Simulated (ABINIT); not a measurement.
An input for ABINIT 10.8.3 (CaF2 (Fluorite)):

```
acell 3*1.0 Angstrom
rprim 
  -0.000000000000 2.731000000000 2.731000000000
  2.731000000000 0.000000000000 2.731000000000
  2.731000000000 2.731000000000 -0.000000000000
ntypat 2
znucl 20 9
natom 3
typat 1 2 2
xred 
  0.000000000000 0.000000000000 0.000000000000
  0.250000000000 0.250000000000 0.250000000000
  0.750000000000 0.750000000000 0.750000000000
pp_dirpath "pseudos"
pseudos "Ca.upf, F.upf"
ecut 36
ngkpt 4 4 4
nshiftk 1
shiftk 0 0 0
kptopt 1
chksymbreak 0
istwfk *1
occopt 1
irdwfk 1
optdriver 4
nband 78
gwcalctyp 28
ecutsigx 36
symsigma 0
nkptgw 8
kptgw 
  0.0000000000 0.0000000000 0.0000000000
  0.2500000000 0.0000000000 0.0000000000
  0.5000000000 0.0000000000 0.0000000000
  0.2500000000 0.2500000000 0.0000000000
  0.5000000000 0.2500000000 0.0000000000
  -0.2500000000 0.2500000000 0.0000000000
  0.5000000000 0.5000000000 0.0000000000
  -0.2500000000 0.5000000000 0.2500000000
bdgw 
  7 18
  7 18
  7 18
  7 18
  7 18
  7 18
  7 18
  7 18
ecuteps 5
irdscr 1
ppmodel 1
irdqps 1
rhoqpmix 0.3
indata_prefix "in"
outdata_prefix "out"
tmpdata_prefix "tmp"
```

```sh
OMP_NUM_THREADS=1 mpirun -n 4 abinit run.abi > log
```

**Question.** How long will it take on 4 MPI ranks of Intel Xeon 6975P-C (Granite Rapids), shared host, and how much memory?

It took 94 s; on shared hardware allow 47 s to 3.1 min. Peak host memory was 1.0 GiB.

[Paths, hosts, dates, memory and timing lines, banners, echoed tables and standing remarks are left out of the program output.]

[Logs are printed without paths, hosts, clocks, repeated set-up lines and the standing remarks that a program may print on its own settings, such as how far it seeks lower states.]

[Runs of the session that timed out or met a known fault of the program may be left out.]

[Hosts, paths, dates, database ids (printed as entryN), source tags and the programs' standing remarks are cut or masked in the printed files.]

[G0W0 gaps are taken among the corrected bands and points alone; a level outside them can change the order at an edge.]

[Where the unnamed code stands beside ABINIT at settings called matched, ABINIT's density can come from a denser mesh and the files from another edition; pairs whose starting gaps differed by over 0.03 eV were left out, so agreement reads better than it is.]
